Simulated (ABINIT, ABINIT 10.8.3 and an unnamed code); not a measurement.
**VCu3S4 (Sulvanite): one GW calculation in two programs**

Aim: repeat a many-body step on VCu3S4 (Sulvanite) in a second program.

Calculated with ABINIT 10.8.3 and the unnamed code; LDA and many-body steps on it, plane waves.

In doubt: a PseudoDojo file used here is known to give poor structures and forces, which bears on pressures, cells, forces and phonons.

## Step 1: The starting structure

The structure is cubic, space group P-43m (No. 215). Conventional cell: a = 5.391 Å, b = 5.391 Å, c = 5.391 Å, α = 90.00°, β = 90.00°, γ = 90.00°. Nearest to V lie 4 S at 2.21 Å. Nearest to Cu lie 4 S at 2.30 Å. Nearest to S lie 1 V at 2.21 Å and 3 Cu at 2.30 Å. Farther neighbours and most contacts between anions are not listed.

The cell and positions come from the Crystallography Open Database and are kept as given unless a step says otherwise.

## Step 2: Empty states on the mesh, 2×2×2 mesh, 564 bands

This step: ABINIT 10.8.3; DFT, LDA, plane waves, norm-conserving pseudopotentials.

The sums over transitions need many empty states on a uniform mesh; this step solves for them.

Input file run.abi:

```
acell 3*1.0 Angstrom
rprim 
  5.391200000000 0.000000000000 0.000000000000
  0.000000000000 5.391200000000 0.000000000000
  0.000000000000 0.000000000000 5.391200000000
ntypat 3
znucl 23 29 16
natom 8
typat 1 2 2 2 3 3 3 3
xred 
  0.000000000000 0.000000000000 0.000000000000
  0.500000000000 0.000000000000 0.000000000000
  0.000000000000 0.500000000000 0.000000000000
  0.000000000000 0.000000000000 0.500000000000
  0.237200000000 0.237200000000 0.237200000000
  0.237200000000 0.762800000000 0.762800000000
  0.762800000000 0.762800000000 0.237200000000
  0.762800000000 0.237200000000 0.762800000000
pp_dirpath "pseudos"
pseudos "V.upf, Cu.upf, S.upf"
ecut 38
ngkpt 2 2 2
nshiftk 1
shiftk 0 0 0
kptopt 1
chksymbreak 0
iscf -2
irdden 1
istwfk *1
nband 564
nbdbuf 50
tolwfr 1e-09
nstep 60
prtvol 0
indata_prefix "in"
outdata_prefix "out"
tmpdata_prefix "tmp"
```

On the command line:

```bash
> OMP_NUM_THREADS=1 mpirun -n 4 abinit run.abi > log
```

Numbers of over 12 decimals in the logs are rounded to 6 here.

Output:

```text
.Version 10.8.3 of ABINIT. v10.8.2 released Aug 2026.

 Symmetries : space group P-4 3 m (#215); Bravais cP (primitive cubic)
[... echo of the input left out ...]
== DATASET  1 ==================================================================
-   mpi_nproc: 4, omp_nthreads: 1 (-1 if OMP is not activated)

--- !DatasetInfo
iteration_state: {dtset: 1, }
dimensions: {natom: 8, nkpt: 4, mband: 564, nsppol: 1, nspinor: 1, nspden: 1, mpw: 11872, }
cutoff_energies: {ecut:  38.0, pawecutdg:  -1.0, }
[...]
4.46870    4.46870    4.46870    4.51725    4.51726    4.51729    4.52480    4.52484
   4.52494    4.54287    4.54301    4.55799    4.57008    4.57048    4.57362    4.58129
   4.58284    4.58982    4.59915    4.60420
 prteigrs : prtvol=0 or 1, do not print more k-points.

== END DATASET(S) ==============================================================
================================================================================

 -outvars: echo values of variables after computation  --------
            nband         564
             nkpt           4
          spgroup         215
 [... the other variables as echoed above ...]

 Calculation completed.
```

The job ended after 8.1 min (4 MPI ranks of Arm Neoverse V2, shared host; peak memory 1.1 GiB).

Numbers from this step:

```
gap                                                           : 0.9837 eV
k of the valence top                                          : 0.5, 0.5, 0.5
k of the conduction bottom                                    : 0.5, 0, 0
least direct gap                                              : 1.388 eV
k points computed                                             : 4
lowest point of the top converged band, above the valence top : 109.9593 eV
```

On this mesh the gap is 0.984 eV.

The density comes from a self-consistent run that is not shown.

## Step 3: Screening, 2×2×2 mesh, 237 bands, screening to 141.5 eV

The RPA dielectric matrix is built and inverted for each q.

This step: RPA screening on LDA, plane waves, norm-conserving pseudopotentials.

run.abi, as its differences from that of step 2:

```diff
@@ -26,10 +26,11 @@
 chksymbreak 0
-iscf -2
-irdden 1
 istwfk *1
-nband 564
-nbdbuf 50
-tolwfr 1e-09
-nstep 60
-prtvol 0
+occopt 1
+irdwfk 1
+optdriver 3
+nband 237
+ecuteps 5.2
+inclvkb 2
+awtr 1
+symchi 1
 indata_prefix "in"
```

Output:

```text
.Version 10.8.3 of ABINIT. v10.8.2 released Aug 2026.

 Symmetries : space group P-4 3 m (#215); Bravais cP (primitive cubic)
[... echo of the input left out ...]
== DATASET  1 ==================================================================
-   mpi_nproc: 4, omp_nthreads: 1 (-1 if OMP is not activated)

--- !DatasetInfo
iteration_state: {dtset: 1, }
dimensions: {natom: 8, nkpt: 4, mband: 237, nsppol: 1, nspinor: 1, nspden: 1, mpw: 11872, }
cutoff_energies: {ecut:  38.0, pawecutdg:  -1.0, }
electrons: {nelect:   9.40000000E+01, charge:   0.00000000E+00, occopt:   1.00000000E+00, tsmear:   1.00000000E-02, }

 SCREENING: Calculation of the susceptibility and dielectric matrices

 Based on a program developped by R.W. Godby, V. Olevano, G. Onida, and L. Reining.
 Incorporated in ABINIT by V. Olevano, G.-M. Rignanese, and M. Torrent.
.Using double precision arithmetic ; gwpc =  8

[... cell and pseudopotentials left out ...]
--------------------------------------------------------------------------------

 ==== K-mesh for the wavefunctions ====
 Number of points in the irreducible wedge :     4
[... list of points left out ...]
 Together with 24 symmetry operations and time-reversal symmetry
 yields     8 points in the full Brillouin Zone.

 ==== Q-mesh for the screening function ====
 Number of points in the irreducible wedge :     4
[... list of points left out ...]
 Together with 24 symmetry operations and time-reversal symmetry
 yields     8 points in the full Brillouin Zone.

 setmesh: FFT mesh size selected  =    40x   40x   40
          total number of points  =        64000

 vcoul_init : cutoff-mode = AUXILIARY_FUNCTION
 q-points for optical limit:   1
     1)      0.000010    0.000020    0.000030

- screening: taking advantage of time-reversal symmetry
- Maximum band index for partially occupied states nbvw = 47
- Remaining bands to be divided among processors   nbcw = 190
- Number of bands treated by each node ~47

 Number of electrons calculated from density =   94.0000; Expected =   94.0000
 average of density, n =  0.088895
 r_s =    1.3900
 omega_plasma =   28.7603 [eV]

 calculating chi0 at frequencies [eV] :
  1    0.000000E+00    0.000000E+00
  2    0.000000E+00    2.876028E+01

--------------------------------------------------------------------------------
  q-point number  1        q = ( 0.000000, 0.000000, 0.000000) [r.l.u.]
--------------------------------------------------------------------------------
[... chi0 elements left out ...]
 For q-point:  0.000010 0.000020 0.000030
  dielectric constant =   7.7844
  dielectric constant without local fields =  10.0141

  Average fulfillment of the sum rule on Im[epsilon] for q-point    1 :     43.47  [%]
[... wings left out ...]
  q-point number  2        q = ( 0.500000, 0.000000, 0.000000) [r.l.u.]
--------------------------------------------------------------------------------
[... chi0 elements left out ...]
  Average fulfillment of the sum rule on Im[epsilon] for q-point    2 :     46.69  [%]

 [... 2 further q-points ...]
```

It took 2.7 min on 4 MPI ranks; peak memory 2.5 GiB.

This step gave:

```yaml
eps_infinity_with_local_fields_on_this_mesh_along_the_program_s_q_direction: 7.784
the_same_without_local_fields: 10.01
plasma_frequency: 28.76 eV
plane_waves_in_the_screening_matrix: 619
```

Local fields lower ε∞ by 22 %. On a Γ-centred mesh this coarse the value itself is usually too large, while a short band sum pulls it down.

## Step 4: ABINIT, norm-conserving, Godby-Needs plasmon pole

The self-energy is evaluated for the states that the input lists, and the levels follow from it, in one-shot runs by the linearised quasiparticle equation.

This step: G0W0 on LDA, plane waves, norm-conserving pseudopotentials.

run.abi, as its differences from that of step 3:

```diff
@@ -29,8 +29,21 @@
 irdwfk 1
-optdriver 3
+optdriver 4
 nband 237
+gwcalctyp 0
+ecutsigx 38
+symsigma 1
+nkptgw 4
+kptgw 
+  0.5000000000 0.5000000000 0.5000000000
+  0.5000000000 0.0000000000 0.0000000000
+  0.5000000000 0.5000000000 0.0000000000
+  0.0000000000 0.0000000000 0.0000000000
+bdgw 
+  45 49
+  46 49
+  45 49
+  45 49
 ecuteps 5.2
-inclvkb 2
-awtr 1
-symchi 1
+irdscr 1
+ppmodel 1
 indata_prefix "in"
```

Output:

```text
.Version 10.8.3 of ABINIT. v10.8.2 released Aug 2026.

 Symmetries : space group P-4 3 m (#215); Bravais cP (primitive cubic)
[... echo of the input left out ...]
== DATASET  1 ==================================================================
-   mpi_nproc: 4, omp_nthreads: 1 (-1 if OMP is not activated)

--- !DatasetInfo
iteration_state: {dtset: 1, }
dimensions: {natom: 8, nkpt: 4, mband: 237, nsppol: 1, nspinor: 1, nspden: 1, mpw: 11872, }
cutoff_energies: {ecut:  38.0, pawecutdg:  -1.0, }
electrons: {nelect:   9.40000000E+01, charge:   0.00000000E+00, occopt:   1.00000000E+00, tsmear:   1.00000000E-02, }

 SIGMA: Calculation of the GW corrections

 Based on a program developped by R.W. Godby, V. Olevano, G. Onida, and L. Reining.
 Incorporated in ABINIT by V. Olevano, G.-M. Rignanese, and M. Torrent.
.Using double precision arithmetic ; gwpc =  8

[... cell and pseudopotentials left out ...]
--------------------------------------------------------------------------------

 ==== K-mesh for the wavefunctions ====
 Number of points in the irreducible wedge :     4
[... list of points left out ...]
 Together with 24 symmetry operations and time-reversal symmetry
 yields     8 points in the full Brillouin Zone.

 ==== Q-mesh for screening function ====
 Number of points in the irreducible wedge :     4
[... list of points left out ...]
 Together with 24 symmetry operations and time-reversal symmetry
 yields     8 points in the full Brillouin Zone.

 vcoul_init : cutoff-mode = AUXILIARY_FUNCTION
 q-points for optical limit:   1
     1)      0.000010    0.000020    0.000030
 setmesh: FFT mesh size selected  =    60x   60x   60
          total number of points  =       216000

 Number of electrons calculated from density =   94.0000; Expected =   94.0000
 average of density, n =  0.088895
 r_s =    1.3900
 omega_plasma =   28.7603 [eV]

 === KS Band Gaps ===
  >>>> For spin  1
   Minimum direct gap =   1.3875 [eV], located at k-point      :   0.5000  0.5000  0.0000
   Fundamental gap    =   0.9836 [eV], Top of valence bands at :   0.5000  0.5000  0.5000
                                       Bottom of conduction at :   0.5000  0.0000  0.0000
 SIGMA fundamental parameters:
 PLASMON POLE MODEL  1
 number of plane-waves for SigmaX                11753
 number of plane-waves for SigmaC and W            619
 number of plane-waves for wavefunctions         11753
 number of bands                                   237
 number of independent spin polarizations            1
 number of spinorial components                      1
 number of k-points in IBZ                           4
 number of q-points in IBZ                           4
 number of symmetry operations                      24
 number of k-points in BZ                            8
 number of q-points in BZ                            8
 number of frequencies for dSigma/dE                 9
 frequency step for dSigma/dE [eV]                0.25
 number of omega for Sigma on real axis              0
 max omega for Sigma on real axis  [eV]           0.00
 zcut for avoiding poles [eV]                     0.10

 EPSILON^-1 parameters (SCR file):
 dimension of the eps^-1 matrix on file            619
 dimension of the eps^-1 matrix used               619
 number of plane-waves for wavefunctions         11753
 number of bands                                   237
 number of q-points in IBZ                           4
 number of frequencies                               2
 number of real frequencies                          1
 number of imag frequencies                          1

 matrix elements of self-energy operator (all in [eV])

 Perturbative Calculation

--- !SelfEnergy_ee
iteration_state: {dtset: 1, }
kpoint     : [   0.500,    0.500,    0.500, ]
spin       : 1
KS_gap     :    1.530
QP_gap     :    2.628
Delta_QP_KS:    1.098
data: !SigmaeeData |
     Band     E0 <VxcDFT>   SigX SigC(E0)      Z dSigC/dE  Sig(E)    E-E0       E
       45   4.198 -21.975 -26.325   4.266   0.751  -0.331 -22.038  -0.063   4.135
       46   4.198 -21.975 -26.325   4.266   0.751  -0.331 -22.038  -0.063   4.135
       47   4.198 -21.975 -26.325   4.266   0.751  -0.331 -22.038  -0.063   4.135
       48   5.728 -20.272 -15.030  -3.842   0.739  -0.353 -19.237   1.035   6.763
       49   5.728 -20.272 -15.030  -3.842   0.739  -0.353 -19.237   1.035   6.763

--- !SelfEnergy_ee
iteration_state: {dtset: 1, }
kpoint     : [   0.500,    0.000,    0.000, ]
spin       : 1
KS_gap     :    1.567
QP_gap     :    2.723
Delta_QP_KS:    1.156
data: !SigmaeeData |
     Band     E0 <VxcDFT>   SigX SigC(E0)      Z dSigC/dE  Sig(E)    E-E0       E
       46   3.615 -22.959 -27.618   4.676   0.743  -0.345 -22.947   0.012   3.627
[...]
--- !SelfEnergy_ee
iteration_state: {dtset: 1, }
kpoint     : [   0.500,    0.500,    0.000, ]
spin       : 1
KS_gap     :    1.387
QP_gap     :    2.765
Delta_QP_KS:    1.377
data: !SigmaeeData |
     Band     E0 <VxcDFT>   SigX SigC(E0)      Z dSigC/dE  Sig(E)    E-E0       E
[...]
--- !SelfEnergy_ee
iteration_state: {dtset: 1, }
kpoint     : [   0.000,    0.000,    0.000, ]
spin       : 1
KS_gap     :    1.741
QP_gap     :    2.789
Delta_QP_KS:    1.048
data: !SigmaeeData |
     Band     E0 <VxcDFT>   SigX SigC(E0)      Z dSigC/dE  Sig(E)    E-E0       E
[...]
47   3.563 -24.990 -29.071   4.457   0.734  -0.363 -24.714   0.276   3.839
       48   5.304 -23.037 -17.007  -4.210   0.728  -0.374 -21.712   1.324   6.628
       49   5.304 -23.037 -17.007  -4.210   0.728  -0.374 -21.712   1.324   6.628

 New Fermi energy :        1.814166E-01 Ha ,    4.936598E+00 eV

 === QP Band Gaps ===
  >>>> For spin  1
   Minimum direct gap =   2.6277 [eV], located at k-point      :   0.5000  0.5000  0.5000
   Fundamental gap    =   2.2144 [eV], Top of valence bands at :   0.5000  0.5000  0.5000
                                       Bottom of conduction at :   0.5000  0.0000  0.0000

== END DATASET(S) ==============================================================
================================================================================

 -outvars: echo values of variables after computation  --------
           etotal      0.0000000000E+00
            nband         237
             nkpt           4
          spgroup         215
 [... the other variables as echoed above ...]

 Calculation completed.
```

Run time: 87 s. Hardware: 4 MPI ranks; peak memory 2 GiB.

Numbers from this step:

* G0W0 gap on the mesh: 2.215 eV
* starting gap on the mesh: 0.9837 eV
* k of the valence top: 0.5, 0.5, 0.5
* k of the conduction bottom: 0.5, 0, 0
* Z at the valence top: 0.751
* Z at the conduction bottom: 0.74
* least direct G0W0 gap on the computed points: 2.628 eV

The gap on the mesh goes from 0.98 eV to 2.21 eV, a correction of +1.23 eV.

(Continued in part 2 of 2.)

[Paths, hosts, dates, memory and timing lines, banners, echoed tables and standing remarks are left out of the program output.]

[Logs are printed without paths, hosts, clocks, repeated set-up lines and the standing remarks that a program may print on its own settings, such as how far it seeks lower states.]

[Runs of the session that timed out or met a known fault of the program may be left out.]

[Hosts, paths, dates, database ids (printed as entryN), source tags and the programs' standing remarks are cut or masked in the printed files.]

[G0W0 gaps are taken among the corrected bands and points alone; a level outside them can change the order at an edge.]

[Where the unnamed code stands beside ABINIT at settings called matched, ABINIT's density can come from a denser mesh and the files from another edition; pairs whose starting gaps differed by over 0.03 eV were left out, so agreement reads better than it is.]
